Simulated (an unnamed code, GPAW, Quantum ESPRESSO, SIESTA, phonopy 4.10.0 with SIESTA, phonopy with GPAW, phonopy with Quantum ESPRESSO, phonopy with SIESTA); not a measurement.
# Ag (Silver): bases and programs for finite displacements, part 2 of 2

Aim: the phonons of Ag (Silver) from the forces of several programs and bases.

Quantum ESPRESSO 7.5; DFT LDA, plane waves, GBRV ultrasoft pseudopotentials (first level; the others are named where they enter).

So far, highest frequency (cm⁻¹): step 5 (force constants by phonopy, Quantum ESPRESSO LDA (own cell)) 190; step 8 (force constants by phonopy, GPAW LDA (own cell)) 189.

## Step 11: Forces on displaced supercells, SIESTA LDA DZP (own cell)

The input, forces.py:

```python
import os
import numpy as np
from ase.io import read, write
from ase.units import Rydberg
from ase.calculators.siesta import Siesta
from ase.calculators.siesta.parameters import Species
from glob import glob

def calculator(label):
    return Siesta(label='siesta', directory=label, command='mpirun -n 4 siesta < PREFIX.fdf > PREFIX.out', xc='PW92', basis_set='DZP',
                  energy_shift=0.005 * Rydberg, mesh_cutoff=800 * Rydberg, spin='non-polarized', pseudo_path=os.path.abspath('pseudo'), symlink_pseudos=True,
                  species=[Species(symbol=e, basis_set='DZP', pseudopotential=e + '.psml') for e in ['Ag']],
                  fdf_arguments={'kgrid.MonkhorstPack': ['8 0 0 0.0', '0 8 0 0.0', '0 0 8 0.0'], 'SCF.DM.Tolerance': 1e-6, 'MaxSCFIterations': 200, 'SCF.MustConverge': True,
                                 'ElectronicTemperature': '0.1 eV', 'SCF.Mixer.Weight': 0.2, 'SCF.Mixer.History': 8, 'Diag.ParallelOverK': True,
                                 'Grid.CellSampling': ['0.5 0.5 0.0', '0.5 0.0 0.5', '0.0 0.5 0.5']})

forces = []
for name in sorted(glob('POSCAR-*')):
    atoms = read(name, format='vasp')
    atoms.calc = calculator(name.replace('POSCAR', 'disp'))
    forces.append(atoms.get_forces())
    print(name, 'energy', round(atoms.get_potential_energy(), 6), 'eV  largest force', round(float(abs(forces[-1]).max()), 5), 'eV/A', flush=True)
np.save('forces.npy', np.array(forces))
```

The input, POSCAR:

```
Ag
 1.0000000000000000
     0.0000000000000000    1.9919016000000003    1.9919015999999994
     1.9919015999999992    0.0000000000000000    1.9919015999999994
     1.9919015999999996    1.9919016000000007    0.0000000000000000
 Ag 
   1
Direct
  0.0000000000000000  0.0000000000000000  0.0000000000000000
```

The input, displace.py:

```python
import phonopy
from phonopy.interface.calculator import read_crystal_structure, write_supercells_with_displacements

cell, info = read_crystal_structure('POSCAR', interface_mode='vasp')
ph = phonopy.Phonopy(cell, supercell_matrix=[2, 2, 2], primitive_matrix='P')
ph.generate_displacements(distance=0.02)
write_supercells_with_displacements('vasp', ph.supercell, ph.supercells_with_displacements)
ph.save('phonopy_disp.yaml')
print(len(ph.supercells_with_displacements), 'displaced supercells of', len(ph.supercell), 'atoms')
```

Command:

```
python displace.py
python forces.py
```

Worked out from the results:

```
net force left over, by displaced cell : 2.60e-4 eV/Å
```

The largest force component is 0.12 eV/Å.

## Step 12: Force constants by phonopy, SIESTA LDA DZP (own cell)

The input, phonons.py:

```python
import numpy as np
import phonopy

ph = phonopy.load('phonopy_disp.yaml', produce_fc=False, is_nac=False)
f = np.load('forces.npy')
ph.forces = f - f.mean(axis=1, keepdims=True)
ph.produce_force_constants()
ph.symmetrize_force_constants()
ph.run_mesh([2, 2, 2], is_gamma_center=True)
for q, w, x in zip(ph.mesh.qpoints, ph.mesh.weights, ph.mesh.frequencies):
    print('q', np.round(q, 4), 'weight', w, 'THz', np.round(x, 3))
ph.run_mesh([15, 15, 15], is_gamma_center=True)
ph.run_thermal_properties(temperatures=[100, 300], cutoff_frequency=0.05)
for t, F, S, C in zip(*ph.thermal_properties.thermal_properties):
    print(f'T {t:.0f} K  F {F:.3f} kJ/mol  S {S:.3f} J/K/mol  Cv {C:.3f} J/K/mol')
```

Command:

```
python phonons.py
```

Numbers from this step:

* lowest mode on the q mesh (acoustic ones at the zone centre apart): 91.41 cm⁻¹

Frequencies (cm⁻¹) at each irreducible wavevector; negative means imaginary. Frequencies by wavevector:

| q (fractions) | star | mode 1 | mode 2 | mode 3 |
| --- | --- | --- | --- | --- |
| 0 0 0 | 1 | 0 | 0 | 0 |
| -0.5 0 0 | 4 | 91.41 | 91.41 | 214.3 |
| -0.5 -0.5 0 | 3 | 140.6 | 140.6 | 211.3 |

Phonopy, no LO-TO term. The phonon branches at the labelled points (cm⁻¹):

| point | branch 1 | branch 2 | branch 3 |
| --- | --- | --- | --- |
| Γ | 0 | 0 | 0 |
| halfway | 99 | 99 | 149 |
| X | 141 | 141 | 211 |
| halfway | 137 | 150 | 207 |
| U | 127 | 169 | 194 |
| jump to K | 127 | 169 | 194 |
| halfway | 70 | 112 | 162 |
| Γ | 0 | 0 | 0 |
| halfway | 65 | 65 | 152 |
| L | 91 | 91 | 214 |
| halfway | 112 | 142 | 201 |
| W | 140 | 179 | 179 |
| halfway | 140 | 153 | 202 |
| X | 141 | 141 | 211 |

The highest mode goes from 190 cm⁻¹ in the first level to 214 cm⁻¹, in a cell 1.5 % smaller, far more than the cell should explain.

## Step 13: Side by side: Quantum ESPRESSO LDA GBRV ultrasoft 40 (own cell) and SIESTA LDA DZP (own cell)

Modes are paired by rank here, not by symmetry.

Worked out from the results:

```yaml
root_mean_square_difference: 18.02 cm⁻¹
largest_difference: 24.07 cm⁻¹
root_mean_square_difference_on_the_path: 16.5 cm⁻¹
largest_difference_on_the_path: 24.1 cm⁻¹
```

Mode numbers are those of the first run; the acoustic modes at Γ are left out. Frequencies side by side, by row:

| q (reciprocal lattice) | mode | Quantum ESPRESSO LDA GBRV ultrasoft 40 (own cell) (cm⁻¹) | SIESTA LDA DZP (own cell) (cm⁻¹) |
| --- | --- | --- | --- |
| -0.5 0 0 | 1 | 82.31 | 91.41 |
| -0.5 0 0 | 2 | 82.31 | 91.41 |
| -0.5 0 0 | 3 | 190.3 | 214.3 |
| -0.5 -0.5 0 | 1 | 122.9 | 140.6 |
| -0.5 -0.5 0 | 2 | 122.9 | 140.6 |
| -0.5 -0.5 0 | 3 | 187.3 | 211.3 |

Lines: Quantum ESPRESSO LDA GBRV ultrasoft 40 (own cell). The phonon branches at the labelled points (cm⁻¹):

| point | branch 1 | branch 2 | branch 3 |
| --- | --- | --- | --- |
| Γ | 0 | 0 | 0 |
| halfway | 87 | 87 | 133 |
| X | 123 | 123 | 187 |
| halfway | 120 | 132 | 183 |
| U | 112 | 149 | 172 |
| K | 112 | 149 | 172 |
| halfway | 63 | 100 | 144 |
| Γ | 0 | 0 | 0 |
| halfway | 58 | 58 | 135 |
| L | 82 | 82 | 190 |
| halfway | 99 | 126 | 178 |
| W | 123 | 159 | 159 |
| halfway | 123 | 134 | 179 |
| X | 123 | 123 | 187 |

The same for SIESTA LDA DZP (own cell):

| point | branch 1 | branch 2 | branch 3 |
| --- | --- | --- | --- |
| Γ | 0 | 0 | 0 |
| X | 141 | 141 | 211 |
| U | 127 | 169 | 194 |
| K | 127 | 169 | 194 |
| Γ | 0 | 0 | 0 |
| L | 91 | 91 | 214 |
| W | 140 | 179 | 179 |
| X | 141 | 141 | 211 |

Differences on the mesh leave out the acoustic modes at Γ and count each listed wavevector once.

The largest difference on the solved modes is 24.1 cm⁻¹, 13 % of the first level's highest frequency, between 187 and 211 cm⁻¹ as paired by rank. With one functional a miss of this size is no scatter between programs: it points to the atomic-orbital basis or the pseudopotentials of the second run.

## Step 14: All levels side by side

Results are set side by side.

No LO-TO term in any row. Ladder, by row:

| level | volume (Å³/atom) | highest (cm⁻¹) | mean of the real modes (cm⁻¹) | deepest imaginary point, path included (cm⁻¹; 0: none) | zero-point energy (eV/cell) | supercell |
| --- | --- | --- | --- | --- | --- | --- |
| Quantum ESPRESSO LDA GBRV ultrasoft 40 (own cell) | 16.04 | 190.3 | 122.5 | 0 | 0.02278 | 2x2x2 |
| GPAW LDA 600 (own cell) | 16.02 | 188.8 | 121.4 | 0 | 0.02258 | 2x2x2 |
| SIESTA LDA DZP (own cell) | 15.81 | 214.3 | 138.2 | 0 | 0.02571 | 2x2x2 |

The highest mode spans 188.8 to 214.3 cm⁻¹ over the rows.

## Step 15: Outcome

| Property | Result |
| --- | --- |
| space group after relaxation | Fm-3m |
| lowest mode on the q mesh (acoustic ones at the zone centre apart) (first level) | 82.3 cm⁻¹ |
| highest frequency, Quantum ESPRESSO LDA GBRV ultrasoft 40 (own cell) | 190.3 cm⁻¹ |
| highest frequency, GPAW LDA 600 (own cell) | 188.8 cm⁻¹ |
| highest frequency, SIESTA LDA DZP (own cell) | 214.3 cm⁻¹ |

Each in its own relaxed cell, GPAW LDA 600 misses Quantum ESPRESSO LDA GBRV ultrasoft 40 by 0.66 %, and SIESTA LDA DZP, the farthest, misses it by 9.5 % of its highest frequency (root mean square). With Quantum ESPRESSO LDA, Ag (Silver) is stable on the wavevectors solved, and its spectrum reaches 190 cm⁻¹. GPAW LDA 600 (own cell) and SIESTA LDA DZP (own cell) stand 10 % apart by the same measure. Where modes are paired by rank, a crossing of modes can hide larger changes than these shares show. These are harmonic frequencies at zero temperature: anharmonic shifts and linewidths and thermal expansion are left out. In a metal the frequencies hang on the k mesh and the smearing, most of all near Kohn anomalies. The unnamed code's run uses PAW files made for PBE under another functional. The q mesh stands for a supercell only 5.7 Å across, so branches between the solved wavevectors are rough. The electrons are smeared by 0.1 eV in the forces, which acts like an electron temperature; in a metal or semimetal, modes can move by several per cent with it and with the k mesh.

[Host names and launcher messages were left out of these logs when they were recorded.]

[Logs are printed without paths, hosts, clocks, repeated set-up lines and the standing remarks that a program may print on its own settings, such as how far it seeks lower states.]

[Hosts, paths, dates, database ids (printed as entryN), source tags and the programs' standing remarks are cut or masked in the printed files.]
